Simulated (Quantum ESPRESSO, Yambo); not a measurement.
PbSe (Clausthalite), treated twice.

```
Pb Se
1.0
     0.00000    3.06065    3.06065
     3.06065    0.00000    3.06065
     3.06065    3.06065    0.00000
Pb Se
1 1
Direct
  0.00000 0.00000 0.00000
  0.50000 0.50000 0.50000
```

The cell and positions come from the Crystallography Open Database and are kept as given unless a step says otherwise. Spin-orbit coupling is left out unless a run names it.

The first (Yambo, G0W0 on PBE, norm-conserving files, 4×4×4 mesh, 107 bands, screening to 149.7 eV, Godby-Needs plasmon pole) moved the gap on the mesh from 0.30 eV to 0.32 eV.

Q: What gap does the second give (Yambo, evGW on PBE, norm-conserving files, 4×4×4 mesh, 107 bands, screening to 149.7 eV, Godby-Needs plasmon pole, carried to self-consistency)?

0.38 eV, that is +0.06 eV from the first. Updating W too weakens the screening and widens the gap further.

The 4×4×4 mesh is coarse for this cell, which bears on the long-range parts of exchange and screening.

Where an edge is built on 6p states of lead, bismuth or thallium, scalar-relativistic gaps usually stand too wide, by a few tenths to over one eV.

Wall times in the study that this comes from, which may hold more runs than are used here (PBE, PbSe, 2 atoms, cutoff 104 Ry), all on 4 MPI ranks of Arm Neoverse V1, shared host:

| program | run | k-mesh | bands | runs | wall time |
| --- | --- | --- | --- | --- | --- |
| Quantum ESPRESSO's pw.x | SCF | 6×6×6 | – | 1 | 18 s |
| Quantum ESPRESSO's pw.x | states at fixed density | 4×4×4 | 107 | 1 | 14 s |

Each time is that of one step. Some steps read the files of earlier runs, which need not all be listed here.

[Paths, hosts, dates, memory and timing lines, banners, echoed tables and standing remarks are left out of the program output.]

[Logs are printed without paths, hosts, clocks, repeated set-up lines and the standing remarks that a program may print on its own settings, such as how far it seeks lower states.]

[Runs of the session that timed out or met a known fault of the program may be left out.]

[Hosts, paths, dates, database ids (printed as entryN), source tags and the programs' standing remarks are cut or masked in the printed files.]

[This study's Quantum ESPRESSO runs used version 7.5.]
